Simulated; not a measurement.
# KAsF6 (R-3): the host for defect calculations

Before any defect goes in: KAsF6 (R-3) at rest, and how it screens a charge.

Main program and level: unnamed code; plane-wave PAW DFT, LDA; relaxation of the host's cell and atoms; PAW set soft_1, in the first sound run; inputs show where later runs differ.

### 1. Starting point

It takes space group R-3 (No. 148, trigonal). Conventional cell: a = 7.311 Å, b = 7.311 Å, c = 7.130 Å, α = 90.00°, β = 90.00°, γ = 120.00°. Nearest to K lie 12 F at 2.83 to 2.91 Å. Nearest to As lie 6 F at 1.75 Å. Nearest to F lie 1 As at 1.75 Å and 2 K at 2.83 to 2.91 Å. Farther neighbours and most contacts between anions are not listed.

### 2. Host cell relaxation

Lattice and positions are set free, within the symmetry that the program keeps.

Contents of cell/input.yaml:

```yaml
crystal:
  lattice:
    - [3.6556848, 2.1106106, 2.3765244]
    - [-3.6556848, 2.1106106, 2.3765244]
    - [0.0, -4.2212212, 2.3765244]
  atoms:
    - { symbol: K, position: [0.5, 0.5, 0.5] }
    - { symbol: As, position: [1.0, 0.0, 0.0] }
    - { symbol: F, position: [0.27689431, 0.92177996, 0.23189801] }
    - { symbol: F, position: [0.23189801, 0.27689431, 0.92177996] }
    - { symbol: F, position: [0.07822004, 0.76810199, 0.72310569] }
    - { symbol: F, position: [0.76810199, 0.72310569, 0.07822004] }
    - { symbol: F, position: [0.72310569, 0.07822004, 0.76810199] }
    - { symbol: F, position: [0.92177996, 0.23189801, 0.27689431] }
basis:
  ecutwfc: 420
  xc_grid: 2
hamiltonian:
  xc: lda
  pseudopotentials: { kind: paw, paw: { folder: soft_1 }, xc_functional: pbe }
kpoints:
  mp_grid: { grid: [6, 6, 6] }
scf:
  occupations: { method: fixed }
  max_iter: 100
relax:
  f_tol: 0.005
  max_steps: 60
  cell: {}
output:
  forces: true
  stress: true
checkpoint:
  write: "../cell.run"
  compress: false
  write_wavefunctions: false
  write_every: 100000
```

On the command line:

```
$ dft run input.yaml --threads 4 --pin off --max-ram 15073MiB --backend cpu --events-out ev --progress --plain --runs-dir out
```

Numbers of over 12 decimals in the logs are rounded to 6 here.

What it wrote:

```text
[... repeated set-up lines and file paths are left out, and long positions are rounded to six places ...]
Engine: dft, aarch64-unknown-linux-gnu
Pseudopotentials: kind: paw
Pseudopotential: K, paw, valence charge 9, recommended cutoff 420 eV (normal), soft_1/K.paw
Pseudopotential: As, paw, valence charge 15, recommended cutoff 420 eV (normal), soft_1/As.paw
Pseudopotential: F, paw, valence charge 7, recommended cutoff 420 eV (normal), soft_1/F.paw
Functional definition: SPW92
  exchange = slater_x
  correlation = pw_c
Crystal: 8 atoms, lattice volume = 110.020 Å³
Basis set: ecut = 420 eV, 2149 PW (Γ), exchange–correlation on 72×72×72 points (8 copies of the dense FFT grid, shifted against one another)
Bands: 41, of which v1, the nominal top of the filled ones, is band 33 counted from 1 (32 counted from 0)
Symmetry: 6 space group operations
Space group: R-3 (ITA 148), of the structure as read, at distance tolerance 4.8e-5 Å
k-points: 40 of 216
Non-local potential: K, projectors of the file, l = 0: 3, l = 1: 2, l = 2: 2
Non-local potential: As, projectors of the file, l = 0: 2, l = 1: 2, l = 2: 3, l = 3: 1
Non-local potential: F, projectors of the file, l = 0: 2, l = 1: 2, l = 2: 1
PAW form: soft (Blöchl's): semilocal exchange-correlation on the pseudo side does not see the compensation charge
PAW frozen core: K, regenerated for the run's functional, and the local potential with it (the file was generated under x = pbe(κ = 0.804, μ = 0.219515), c = pbe(β = 0.066725))
PAW frozen core: As, regenerated for the run's functional, and the local potential with it (the file was generated under x = pbe(κ = 0.804, μ = 0.219515), c = pbe(β = 0.066725))
PAW frozen core: F, regenerated for the run's functional, and the local potential with it (the file was generated under x = pbe(κ = 0.804, μ = 0.219515), c = pbe(β = 0.066725))
PAW one-centre angular grid: K, 110 points (default); XC on 64 Gauss nodes
PAW one-centre angular grid: As, 590 points (default); XC on 64 Gauss nodes
PAW one-centre angular grid: F, 110 points (default); XC on 64 Gauss nodes
Initial density: superposition of atomic densities (chi_scale 0.1, normalization cell, long waves kept (reshape's long-wave potential 0.02 eV rms))
Initial wavefunctions: pseudopotential atomic-orbital guess
Functional: x = slater, c = lda
SCF iter   1: F=—  HF=-11039.083234 eV  |F-HF|=—  |Δ(HF+E_count)|=         —  Δρ=9.87e-2  dr2=7.96e0  ethr=3.10e-3  ⟨swp⟩=5.0  Hψ=6214  notcnv=0  defer=117
preconditioner: auto → Resta (q_TF=auto, 2.506 Å⁻¹)  ε∞=3.6  [insulator: Δε(μ)=4.385 eV  Ē_g=16.032 eV  n_scr=24 (ndim 8)  ℏωp=26.0 eV  f_vac=0.083  ε∞_Penn≈3.6]
SCF iter   2: F=—  HF=-11036.252970 eV  |F-HF|=—  |Δ(HF+E_count)|=    2.83e0  Δρ=4.16e-2  dr2=1.82e0  ethr=3.10e-3  ⟨swp⟩=3.3  Hψ=3695  notcnv=0  defer=213
SCF iter   3: F=—  HF=-11035.459170 eV  |F-HF|=—  |Δ(HF+E_count)|=   7.94e-1  Δρ=1.66e-2  dr2=3.96e-1  ethr=2.76e-3  ⟨swp⟩=3.0  Hψ=4371  notcnv=0  defer=175
automatic band count: iteration 3 solves 40 bands in place of 41: the levels show a gap, and the empty bands left out lie too high to hold charge; the band table lists the bands solved (type scf.n_extra_bands for more)
SCF iter   4: F=—  HF=-11035.272598 eV  |F-HF|=—  |Δ(HF+E_count)|=   1.87e-1  Δρ=5.39e-3  dr2=4.94e-2  ethr=6.00e-4  ⟨swp⟩=3.2  Hψ=3018  notcnv=0  defer=199
SCF iter   5: F=—  HF=-11035.253443 eV  |F-HF|=—  |Δ(HF+E_count)|=   1.92e-2  Δρ=1.23e-3  dr2=1.93e-3  ethr=7.49e-5  ⟨swp⟩=3.0  Hψ=3101  notcnv=0  defer=200
SCF iter   6: F=—  HF=-11035.252545 eV  |F-HF|=—  |Δ(HF+E_count)|=   8.98e-4  Δρ=5.04e-4  dr2=2.28e-4  ethr=2.93e-6  ⟨swp⟩=2.4  Hψ=3071  notcnv=0  defer=160
automatic band count: iteration 6 solves 39 bands in place of 40: the levels show a gap, and the empty bands left out lie too high to hold charge; the band table lists the bands solved (type scf.n_extra_bands for more)
SCF iter   7: F=—  HF=-11035.252496 eV  |F-HF|=—  |Δ(HF+E_count)|=   4.85e-5  Δρ=1.24e-4  dr2=1.72e-5  ethr=3.46e-7  ⟨swp⟩=2.0  Hψ=2832  notcnv=0  defer=160
SCF iter   8: F=—  HF=-11035.252503 eV  |F-HF|=—  |Δ(HF+E_count)|=   7.27e-6  Δρ=1.95e-5  dr2=4.20e-7  ethr=2.61e-8  ⟨swp⟩=2.2  Hψ=2426  notcnv=0  defer=153
SCF iter   9: F=-11035.252504 eV  HF=-11035.252504 eV  |F-HF|=9.00e-9  |Δ(HF+E_count)|=   2.26e-7  Δρ=3.64e-6  dr2=1.79e-8  ethr=1.52e-10  ⟨swp⟩=4.0  Hψ=5680  notcnv=0
SCF 1 converged in 9 iterations: F = -11035.252504 eV  dr2 = 1.79e-8
  greatest PAW one-centre occupation: 1.000 electrons in one spin orbital (limit 2), on the As atom at site 1 (counted from 0), in its partial waves of l = 2
relax step   1: F+E_penalty+E_count = -11035.25250355 eV  Δ(F+E_penalty+E_count) = +0.000e0 eV  max|allowed force component| = 1.495e-1 eV/Å  Δτ_max = 0.0000 Å  P = -2.647 GPa  Ω = 110.020 Å³  (9 SCF iters, dr2 threshold 1.00e-7 eV, accepted)
[... the SCF cycles and remarks between the steps are left out from here to the last step ...]
relax step   2: F+E_penalty+E_count = -11035.32907865 eV  Δ(F+E_penalty+E_count) = -7.658e-2 eV  max|allowed force component| = 1.178e-1 eV/Å  Δτ_max = 0.0453 Å  P = -0.259 GPa  Ω = 101.702 Å³  energy of the carried Pulay correction = +3.310e-2 eV  (7 SCF iters, dr2 threshold 8.00e-7 eV, accepted)
relax step   3: F+E_penalty+E_count = -11035.32947701 eV  Δ(F+E_penalty+E_count) = -3.984e-4 eV  max|allowed force component| = 2.026e-2 eV/Å  Δτ_max = 0.0233 Å  P = -0.121 GPa  Ω = 102.838 Å³  energy of the carried Pulay correction = +2.843e-2 eV  (6 SCF iters, dr2 threshold 8.00e-7 eV, accepted)
relax step   4: F+E_penalty+E_count = -11035.33473994 eV  Δ(F+E_penalty+E_count) = -5.263e-3 eV  max|allowed force component| = 1.264e-2 eV/Å  Δτ_max = 0.0540 Å  P = -0.041 GPa  Ω = 102.574 Å³  energy of the carried Pulay correction = +2.951e-2 eV  (7 SCF iters, dr2 threshold 4.60e-8 eV, accepted)
relax step   5: F+E_penalty+E_count = -11035.33903673 eV  Δ(F+E_penalty+E_count) = -4.297e-3 eV  max|allowed force component| = 5.112e-3 eV/Å  Δτ_max = 0.0378 Å  P = -0.007 GPa  Ω = 101.985 Å³  energy of the carried Pulay correction = +3.193e-2 eV  (7 SCF iters, dr2 threshold 9.98e-9 eV, accepted)
relax step   6: F+E_penalty+E_count = -11035.33908616 eV  Δ(F+E_penalty+E_count) = -4.943e-5 eV  max|allowed force component| = 3.159e-2 eV/Å  Δτ_max = 0.0148 Å  P = +0.011 GPa  Ω = 101.913 Å³  energy of the carried Pulay correction = +3.223e-2 eV  (7 SCF iters, dr2 threshold 1.63e-9 eV, rejected (line search))
relax step   7: F+E_penalty+E_count = -11035.33948259 eV  Δ(F+E_penalty+E_count) = -4.459e-4 eV  max|allowed force component| = 3.118e-3 eV/Å  Δτ_max = 0.0074 Å  P = +0.004 GPa  Ω = 101.920 Å³  energy of the carried Pulay correction = +3.220e-2 eV  (8 SCF iters, accepted)
relax step   8: F+E_penalty+E_count = -11035.33989438 eV  Δ(F+E_penalty+E_count) = -4.118e-4 eV  max|allowed force component| = 3.641e-3 eV/Å  Δτ_max = 0.0121 Å  P = -0.027 GPa  Ω = 101.842 Å³  energy of the carried Pulay correction = +3.252e-2 eV  (8 SCF iters, accepted)
relax step   9: F+E_penalty+E_count = -11035.31838194 eV  Δ(F+E_penalty+E_count) = +2.151e-2 eV  max|allowed force component| = 3.467e-3 eV/Å  Δτ_max = 0.0000 Å  P = -0.430 GPa  Ω = 101.842 Å³  stress off target by 4.31e-1 GPa  SCF on the basis re-selected at this cell (its energy is not comparable with the rows above)  (7 SCF iters)
relax step  10: F+E_penalty+E_count = -11035.32773446 eV  Δ(F+E_penalty+E_count) = -9.353e-3 eV  max|allowed force component| = 5.571e-2 eV/Å  Δτ_max = 0.0207 Å  P = +0.742 GPa  Ω = 99.462 Å³  energy of the carried Pulay correction = +9.460e-3 eV  (6 SCF iters, dr2 threshold 4.65e-7 eV, rejected (line search))
relax step  11: F+E_penalty+E_count = -11035.32458836 eV  Δ(F+E_penalty+E_count) = -6.206e-3 eV  max|allowed force component| = 6.629e-3 eV/Å  Δτ_max = 0.0077 Å  P = -0.081 GPa  Ω = 100.710 Å³  energy of the carried Pulay correction = +4.591e-3 eV  (8 SCF iters, accepted)
relax step  12: F+E_penalty+E_count = -11035.32535615 eV  Δ(F+E_penalty+E_count) = -7.678e-4 eV  max|allowed force component| = 7.144e-4 eV/Å  Δτ_max = 0.0069 Å  P = +0.004 GPa  Ω = 100.530 Å³  energy of the carried Pulay correction = +5.305e-3 eV  (6 SCF iters, dr2 threshold 1.72e-8 eV, accepted)
relax step  13: F+E_penalty+E_count = -11035.32008751 eV  Δ(F+E_penalty+E_count) = +5.269e-3 eV  max|allowed force component| = 7.591e-4 eV/Å  Δτ_max = 0.0000 Å  P = -0.053 GPa  Ω = 100.530 Å³  stress off target by 5.55e-2 GPa  SCF on the basis re-selected at this cell (its energy is not comparable with the rows above)  (6 SCF iters)
relax step  14: F+E_penalty+E_count = -11035.32073204 eV  Δ(F+E_penalty+E_count) = -6.445e-4 eV  max|allowed force component| = 8.182e-4 eV/Å  Δτ_max = 0.0010 Å  P = -0.013 GPa  Ω = 100.383 Å³  energy of the carried Pulay correction = +6.146e-4 eV  (5 SCF iters, dr2 threshold 7.69e-9 eV, accepted)
iter 1 solved again at ethr=1.16e-7 eV; its pass at ethr=3.10e-3 eV (dr2=7.63e-5 eV) is discarded
SCF iter   1: F=—  HF=-11035.320149 eV  |F-HF|=—  |Δ(HF+E_count)|=         —  Δρ=1.57e-5  dr2=3.76e-8  ethr=1.16e-7  ⟨swp⟩=3.0  Hψ=9988  notcnv=0  defer=240
SCF iter   2: F=—  HF=-11035.320148 eV  |F-HF|=—  |Δ(HF+E_count)|=   2.28e-7  Δρ=6.94e-6  dr2=1.03e-8  ethr=5.70e-11  ⟨swp⟩=2.4  Hψ=2885  notcnv=0  defer=207
SCF iter   3: F=—  HF=-11035.320148 eV  |F-HF|=—  |Δ(HF+E_count)|=  2.44e-10  Δρ=2.45e-6  dr2=1.24e-9  ethr=1.56e-11  ⟨swp⟩=2.3  Hψ=1865  notcnv=0  defer=207
SCF iter   4: F=-11035.320148 eV  HF=-11035.320148 eV  |F-HF|=2.73e-11  |Δ(HF+E_count)|=  1.40e-10  Δρ=2.08e-7  dr2=7.70e-11  ethr=1.00e-12  ⟨swp⟩=3.2  Hψ=6882  notcnv=0
SCF 15 converged in 4 iterations: F = -11035.320148 eV  dr2 = 7.70e-11
relax step  15: F+E_penalty+E_count = -11035.32014834 eV  Δ(F+E_penalty+E_count) = +5.837e-4 eV  max|allowed force component| = 8.203e-4 eV/Å  Δτ_max = 0.0000 Å  P = -0.017 GPa  Ω = 100.383 Å³  stress off target by 1.88e-2 GPa  SCF on the basis re-selected at this cell (its energy is not comparable with the rows above)  (4 SCF iters)
basis re-selected at this cell: Δ(F+E_penalty+E_count) = +5.837e-4 eV, ΔP = -0.004 GPa vs the last step (what re-selecting the basis moved, of the pressure what is left beyond the Pulay correction that the steps carried, after the strain that the cell walked [...]
SCF converged after 4 iterations
Free energy (F): -11035.320148 eV
Harris-Foulkes:  -11035.320148 eV  (|F-HF|=2.73e-11)
Internal energy: -11035.320148 eV  (E = F + TS)
E sigma→0 (E₀):  -11035.320148 eV
Fermi energy:    1.398958 eV
--- Per-component energies (eV) ---
  E_band       = -684.016489
  E_kinetic    = 1533.851687
  E_local      = -7003.931619  (includes V_loc(G=0)·N_el)
  E_nonlocal   = 168.082259
  E_hartree    = 3020.367723
  E_xc         = -653.597656
  E_vxc        = -821.532399  (∫ρ·V_xc dr)
  E_paw        = -3832.311340  (= ΣΔE_a)
  E_vpaw       = -601.225872  (= ΣTr[D̂ρ^β])
  E_aug_tail   = 0.004137  (compensation charges beyond the density's cutoff)
  E_ewald      = -4270.797578
  E_core_change = 3.012239  (= ΣΔE_core)
  E_smearing   = -0.000000  (= −TS)
  E_closure    = 0.000000  (closes the sum)
  Σ components = -11035.320148   (vs F -11035.320148, Δ=0.00e0)
--- Forces (eV/Å), atoms counted from 1 ---
  atom   1  K      0.00000000     0.00000000    -0.00000000
  atom   2  As    -0.00000000     0.00000000     0.00000000
  atom   3  F     -0.00082028     0.00021366    -0.00019282
  atom   4  F      0.00022510    -0.00081722    -0.00019282
  atom   5  F     -0.00059518    -0.00060355     0.00019282
  atom   6  F     -0.00022510     0.00081722     0.00019282
  atom   7  F      0.00082028    -0.00021366     0.00019282
  atom   8  F      0.00059518     0.00060355    -0.00019282
  max |Σ_I F_I| component: 3.47e-18 eV/Å
--- Stress (GPa, compression-positive) ---
       -0.018849       0.000000       0.000000
       -0.000000      -0.018849       0.000000
        0.000000      -0.000000      -0.013296
  P = ⅓ Tr σ = -0.0170 GPa (-0.170 kbar)
--- Relaxed structure (12 steps of the walk, 10 accepted, 3 SCFs on fresh bases) ---
  F+E_penalty+E_count = -11035.32014834 eV   max|allowed force component| = 8.203e-4 eV/Å   (the final SCF, on the basis selected at the relaxed cell)
  cell:  # Å, volume = 100.3828 Å³
    - [3.539840, 2.043728, 2.312605]
    - [-3.539840, 2.043728, 2.312605]
    - [-1.173484954945739e-17, -4.087456, 2.312605]
  atoms:
    - { symbol: K, position: [0.500000, 0.500000, 0.500000] }
    - { symbol: As, position: [1.0, 0.0, 5.551115123125783e-17] }
    - { symbol: F, position: [0.303574, 0.923647, 0.213487] }
    - { symbol: F, position: [0.213487, 0.303574, 0.923647] }
    - { symbol: F, position: [0.076353, 0.786513, 0.696426] }
    - { symbol: F, position: [0.786513, 0.696426, 0.076353] }
    - { symbol: F, position: [0.696426, 0.076353, 0.786513] }
    - { symbol: F, position: [0.923647, 0.213487, 0.303574] }
```

The job ended after 25 s (4 threads of Arm Neoverse V2, shared host; peak memory 0.49 GiB).

Step by step:

```
step  energy less that of the first step (eV)  largest force component (eV/Å)  pressure (GPa)  volume (Å³)
   1                                   0.0000                          0.1495           -2.65       110.02
   2                                  -0.0766                          0.1178           -0.26       101.70
   3                                  -0.0770                          0.0203           -0.12       102.84
   4                                  -0.0822                          0.0126           -0.04       102.57
   5                                  -0.0865                          0.0051           -0.01       101.99
   6                                  -0.0866                          0.0316            0.01       101.91
   7                                  -0.0870                          0.0031            0.00       101.92
   8                                  -0.0874                          0.0036           -0.03       101.84
   9                                  -0.0659                          0.0035           -0.43       101.84
  10                                  -0.0752                          0.0557            0.74        99.46
  11                                  -0.0721                          0.0066           -0.08       100.71
  12                                  -0.0729                          0.0007            0.00       100.53
  13                                  -0.0676                          0.0008           -0.05       100.53
  14                                  -0.0682                          0.0008           -0.01       100.38
 15*                                  -0.0676                          0.0008           -0.02       100.38
```

Relaxation steps marked * repeat the geometry before them on a plane-wave basis chosen anew for their cell, so energy and pressure can jump there. The log counts 3 steps on a newly chosen plane-wave basis, not all of them marked here; energy and pressure can jump at such steps. Relaxation steps 6, 10 were tried and not accepted.

The run keeps the 6 symmetry operations that it works with, so distortions that break them were not tested.

```csv
"conventional cell, symmetrised",before,after,change
a (Å),7.311,7.080,-3.2 %
b (Å),7.311,7.080,-3.2 %
c (Å),7.130,6.938,-2.7 %
volume (Å³/atom),13.75,12.55,-8.8 %
```

The atoms that moved most (Å, as changes of fractional coordinates times the final cell):

```csv
atom,dx,dy,dz,length
F3,0.088,0.134,0.023,0.162
F4,-0.160,0.009,0.023,0.162
F8,0.072,-0.143,0.023,0.162
F5,-0.072,0.143,-0.023,0.162
F6,0.160,-0.009,-0.023,0.162
F7,-0.088,-0.134,-0.023,0.162
```

Numbers from this step:

- pressure: -0.01700 GPa

The relaxation ends with a largest force component of 8.2e-4 eV/Å and a pressure of -0.02 GPa.

(Part 1 of 3 ends here.)

[Logs are printed without paths, hosts, clocks, repeated set-up lines and the standing remarks that a program may print on its own settings, such as how far it seeks lower states.]

[Hosts, paths, dates, database ids (printed as entryN), source tags and the programs' standing remarks are cut or masked in the printed files.]

[Runs of the host that timed out are not shown.]

[For some hosts the program warned that the k-mesh of the response run may be too coarse for force constants and the static dielectric constant; such warnings are not always shown.]
